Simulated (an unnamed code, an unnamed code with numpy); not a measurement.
# Band extrema and thermoelectric coefficients of SiO2, part 3 of 3

Wanted: the gap, valleys, effective masses and constant-relaxation-time transport of SiO2.

unnamed code; DFT PBEsol, scalar-relativistic, plane waves, PAW; PAW set soft_1.

So far, gap on the ground-state mesh (eV): step 2 (a first look on a coarse mesh) 4.99; step 3 (relaxing cell and atoms, k-mesh 6×6×8, smearing width 0.02 eV) 5.36; step 6 (k-mesh 6×6×8, smearing width 0.01 eV, other band count) 5.36.

**7. Transport from the interpolated bands**

The bands are interpolated by star functions and summed on a fine mesh. With rigid bands and one relaxation time τ, the Seebeck coefficient is free of τ and the conductivities scale with it.

This step: DFT PBEsol, scalar-relativistic, plane waves, PAW; PAW set soft_1 (unnamed code with numpy post-processing).

Numbers from this step:

| Property | Result |
| --- | --- |
| hole density-of-states mass at 300 K | 1.28 m_e, all valleys |
| electron density-of-states mass at 300 K | 0.437 m_e, all valleys; rough where light |
| gap used | 5.364 eV |

Rigid bands, constant relaxation time; rows that the mesh does not resolve are left out; y agrees with x. Transport, by row, the first 40 of 48 rows:

```csv
T (K),"doping (cm^-3, + holes)",mu - E_VBM (eV),S x (uV/K),S z (uV/K),sigma/tau x (1/(Ω m s)),sigma/tau z (1/(Ω m s)),kappa_e/tau x (W/(m K s)),kappa_e/tau z (W/(m K s)),S² sigma/tau x (W/(m K² s)),S² sigma/tau z (W/(m K² s)),"R_H, B along z (cm³/C)",Lorenz number (1e-8 V²/K²),conductivity mass (m_e),minority/majority carriers,mean S with tau ~ 1/DOS (uV/K)
300,-1.00e21,6.049,-15.5,-14.7,3.96e19,5.50e19,2.91e14,4.00e14,9.54e9,1.19e10,-0.00609,2.44,0.63,8.60e-104,-5.3
300,-3.00e20,5.703,-30.9,-32.2,1.44e19,1.93e19,1.04e14,1.40e14,1.38e10,1.99e10,-0.0208,2.41,0.527,1.90e-97,-16.2
300,-1.00e20,5.533,-61.1,-62.4,5.34e18,6.96e18,3.64e13,4.77e13,2.00e10,2.71e10,-0.0623,2.28,0.479,4.00e-94,-37.1
300,-3.00e19,5.436,-120.4,-122.3,1.69e18,2.15e18,1.06e13,1.36e13,2.45e10,3.22e10,-0.208,2.09,0.458,5.90e-92,-86.2
300,-1.00e19,5.385,-196.9,-198.4,5.77e17,7.30e17,3.34e12,4.30e12,2.24e10,2.87e10,-0.624,1.94,0.449,1.30e-90,-157
300,-3.00e18,5.345,-293.8,-294.7,1.74e17,2.20e17,9.73e11,1.25e12,1.51e10,1.91e10,-2.08,1.87,0.446,1.90e-89,-248.7
300,-1.00e18,5.314,-386.4,-387.1,5.82e16,7.36e16,3.21e11,4.14e11,8.69e9,1.10e10,-6.25,1.85,0.445,1.90e-88,-339.5
300,-1.00e17,5.254,-583.9,-584.5,5.83e15,7.36e15,3.20e10,4.12e10,1.99e9,2.52e9,-62.5,1.84,0.444,2.00e-86,-536
300,1.00e17,0.1524,722.3,723.4,2.54e15,1.52e15,1.40e10,8.50e9,1.32e9,7.97e8,62.6,1.84,1.28,2.00e-86,673.2
300,1.00e18,0.0927,524.1,525.2,2.53e16,1.52e16,1.40e11,8.51e10,6.96e9,4.20e9,6.26,1.84,1.28,2.00e-88,475.1
300,3.00e18,0.0638,429.9,431,7.60e16,4.56e16,4.20e11,2.56e11,1.40e10,8.48e9,2.09,1.85,1.28,2.20e-89,381.2
300,1.00e19,0.0309,327.6,328.8,2.53e17,1.52e17,1.41e12,8.58e11,2.71e10,1.64e10,0.626,1.86,1.29,1.80e-90,280
300,3.00e19,-0.0023,237.2,238.5,7.54e17,4.54e17,4.30e12,2.62e12,4.25e10,2.58e10,0.209,1.91,1.29,1.70e-91,192.1
300,1.00e20,-0.0494,147.3,148.7,2.47e18,1.49e18,1.49e13,9.14e12,5.35e10,3.30e10,0.0626,2.03,1.32,8.20e-93,108
300,3.00e20,-0.1182,83.5,85.1,7.08e18,4.33e18,4.68e13,2.88e13,4.93e10,3.14e10,0.0209,2.21,1.37,1.90e-94,52.8
300,1.00e21,-0.2574,41.5,43.4,2.14e19,1.35e19,1.52e14,9.65e13,3.67e10,2.55e10,0.00627,2.37,1.5,2.60e-97,21.7
600,-1.00e21,6.045,-30.1,-31.6,3.94e19,5.46e19,5.63e14,7.85e14,3.58e10,5.44e10,-0.00607,2.39,0.634,1.80e-52,-10.2
600,-3.00e20,5.696,-61.4,-63.1,1.42e19,1.92e19,1.95e14,2.62e14,5.38e10,7.64e10,-0.0208,2.28,0.532,5.20e-49,-33.6
600,-1.00e20,5.52,-113.2,-115.6,5.21e18,6.83e18,6.53e13,8.63e13,6.67e10,9.13e10,-0.0626,2.1,0.49,4.70e-47,-76
600,-3.00e19,5.406,-194.9,-197.6,1.63e18,2.11e18,1.89e13,2.48e13,6.20e10,8.23e10,-0.209,1.94,0.472,1.40e-45,-150.4
600,-1.00e19,5.334,-282.1,-284.8,5.52e17,7.09e17,6.17e12,8.08e12,4.39e10,5.75e10,-0.626,1.88,0.466,1.70e-44,-234.8
600,-3.00e18,5.266,-383.1,-385.7,1.66e17,2.14e17,1.83e12,2.40e12,2.44e10,3.18e10,-2.09,1.85,0.464,2.10e-43,-334.6
600,-1.00e18,5.207,-477,-479.6,5.56e16,7.12e16,6.10e11,7.98e11,1.26e10,1.64e10,-6.26,1.84,0.463,2.00e-42,-428
600,-1.00e17,5.088,-675,-677.6,5.56e15,7.13e15,6.09e10,7.97e10,2.53e9,3.27e9,-62.6,1.84,0.463,2.00e-40,-625.9
600,1.00e17,0.361,815.2,818.2,2.39e15,1.46e15,2.63e10,1.66e10,1.59e9,9.77e8,62.8,1.85,1.35,2.00e-40,763.3
600,1.00e18,0.2418,616.9,619.9,2.39e16,1.46e16,2.63e11,1.66e11,9.10e9,5.61e9,6.28,1.85,1.35,2.00e-42,565
600,3.00e18,0.1846,522.4,525.4,7.17e16,4.38e16,7.90e11,4.99e11,1.96e10,1.21e10,2.09,1.85,1.35,2.20e-43,470.6
600,1.00e19,0.1212,419.2,422.2,2.39e17,1.46e17,2.64e12,1.67e12,4.20e10,2.60e10,0.628,1.86,1.36,1.90e-44,367.7
600,3.00e19,0.0612,326.2,329.2,7.14e17,4.36e17,7.95e12,5.03e12,7.59e10,4.73e10,0.209,1.87,1.36,2.00e-45,275.4
600,1.00e20,-0.012,228,231.2,2.35e18,1.44e18,2.69e13,1.70e13,1.22e11,7.70e10,0.0628,1.92,1.38,1.50e-46,179.4
600,3.00e20,-0.0982,147.5,151.1,6.83e18,4.23e18,8.25e13,5.28e13,1.49e11,9.65e10,0.021,2.03,1.42,9.20e-48,103.7
600,1.00e21,-0.2473,79.9,85,2.09e19,1.34e19,2.75e14,1.83e14,1.34e11,9.67e10,0.0063,2.21,1.53,1.60e-49,45.4
900,-1.00e21,6.036,-44.8,-47.5,3.89e19,5.41e19,8.09e14,1.15e15,7.80e10,1.22e11,-0.00608,2.33,0.641,3.30e-35,-15.1
900,-3.00e20,5.683,-89.6,-91.9,1.40e19,1.88e19,2.72e14,3.69e14,1.12e11,1.59e11,-0.0208,2.17,0.542,1.00e-32,-52
900,-1.00e20,5.495,-154.3,-157.3,5.05e18,6.67e18,9.02e13,1.21e14,1.20e11,1.65e11,-0.0627,1.99,0.504,3.50e-31,-109.8
900,-3.00e19,5.361,-244.6,-247.7,1.57e18,2.05e18,2.65e13,3.52e13,9.39e10,1.26e11,-0.209,1.89,0.489,6.60e-30,-195.5
900,-1.00e19,5.263,-334.9,-338.1,5.29e17,6.88e17,8.75e12,1.16e13,5.94e10,7.87e10,-0.628,1.85,0.484,7.00e-29,-284.3
900,-3.00e18,5.165,-437.1,-440.3,1.59e17,2.07e17,2.61e12,3.47e12,3.05e10,4.02e10,-2.09,1.84,0.482,8.20e-28,-385.8
900,-1.00e18,5.078,-531.4,-534.6,5.32e16,6.91e16,8.71e11,1.16e12,1.50e10,1.97e10,-6.28,1.83,0.482,7.50e-27,-479.9
900,-1.00e17,4.899,-729.6,-732.8,5.32e15,6.91e15,8.70e10,1.15e11,2.83e9,3.71e9,-62.8,1.83,0.482,7.60e-25,-678
```

Mean of the diagonal. Table of Seebeck coefficient by p-type doping:

```csv
p-type doping (cm^-3),300 K (μV/K),600 K (μV/K),900 K (μV/K)
1.0e17,723,816,873
1.0e18,524,618,674
3.0e18,430,523,580
1.0e19,328,420,476
3.0e19,238,327,383
1.0e20,148,229,282
3.0e20,84.1,149,196
1.0e21,42.1,81.6,116
```

Table of density of states by energy, zero at the valence-band maximum; read off at these points:

```csv
energy (eV),density of states (states/eV/cell)
-1.50,4.17
-1.25,3.04
-1.00,1.94
-0.75,0.918
-0.50,0.503
-0.25,0.294
0.00,0.0290
0.25,0
0.50,0
0.75,0
1.00,0
1.25,0
1.50,0
1.75,0
2.00,0
2.25,0
2.50,0
2.75,0
3.00,0
3.25,0
3.50,0
3.75,0
4.00,0
4.25,0
4.50,0
4.75,0
5.00,0
5.25,0
5.50,0.038
5.75,0.0793
6.00,0.117
6.25,0.174
6.50,0.248
6.75,0.462
```

Settings: bands on 10×10×16 points, 1244 star functions (5 a point), sums on 60×60×96; no shift of the gap.

The thermal density-of-states mass of electrons, 0.44 mₑ, agrees with 0.44 mₑ from the curvature and the valley count.

**8. Outcome**

```json
{
  "gap": "5.364 eV, direct",
  "valence-band maximum": "Γ",
  "conduction-band minimum": "Γ",
  "electron masses (mₑ)": "0.373, 0.473, 0.473",
  "hole masses (mₑ)": "1.06, 1.06, 1.77",
  "Seebeck coefficient at 300 K, n-type 1e19 cm⁻³ (x, y, z)": "-197, -197, -198 µV/K",
  "Seebeck coefficient at 300 K, p-type 1e19 cm⁻³ (x, y, z)": "328, 328, 329 µV/K"
}
```

**Reading.** SiO2 has a direct gap of 5.36 eV at this level, from Γ to Γ, with conductivity masses of 0.43 mₑ (from the curvature) for electrons and 1.2 mₑ for holes. At 1e20 cm⁻³ and 300 K the power factor over τ is larger for holes, by a factor of 2.1; equal relaxation times are assumed, which favours heavy bands. Between 1e17 and 1e18 cm⁻³ the Seebeck coefficient of holes falls by 198 µV/K, the (k/e) ln 10 = 198 µV/K a decade of a non-degenerate gas. The Lorenz number goes from 1.84 there (1.86 for one parabolic band at constant τ) to 2.37 at 1e21 cm⁻³, near the degenerate limit of 2.44, in 1e-8 V²/K². Semilocal functionals usually give gaps that are too small, and light masses that are too light along with them. The PAW files were made for PBE, whichever functional acts on the valence electrons.

Measured cost of this study's runs, whether or not they are used above (unnamed code, SiO2, 6 atoms, cutoff 600 eV), all on 4 threads of Arm Neoverse V1, shared host:

| run | level | k-mesh | dense mesh | runs | wall time |
| --- | --- | --- | --- | --- | --- |
| SCF | PBEsol | 4×4×6 | – | 1 | 0.87 s |
| cell relaxation | PBEsol | 6×6×8 | – | 2 | 3.4 to 9.6 s each |
| SCF, dense-mesh levels and bands, from a saved state | PBEsol | 6×6×8 | 10×10×16 | 1 | 5.7 s |
| SCF and states at listed k-points, from a saved state | PBEsol | 6×6×8 | – | 1 | 3.5 s |
| relaxation of atoms and states at listed k-points | PBEsol | 4×4×6 | – | 6 | 1.7 to 4.1 s each |
| DFPT phonons | PBEsol | 6×6×8 | – | 1 | 53 s |
| SCF | r2SCAN | 6×6×8 | – | 1 | 3.6 s |
| SCF, dense-mesh levels and bands, from a saved state | r2SCAN | 6×6×8 | 10×10×16 | 1 | 8.6 s |
| SCF and states at listed k-points, from a saved state | r2SCAN | 6×6×8 | – | 1 | 5.2 s |

Each time is that of one step. Some steps read the files of earlier runs, which need not all be listed here.

[Launcher and loader lines and one remark on files are left out of these logs.]

[Logs are printed without paths, hosts, clocks, repeated set-up lines and the standing remarks that a program may print on its own settings, such as how far it seeks lower states.]

[Hosts, paths, dates, database ids (printed as entryN), source tags and the programs' standing remarks are cut or masked in the printed files.]
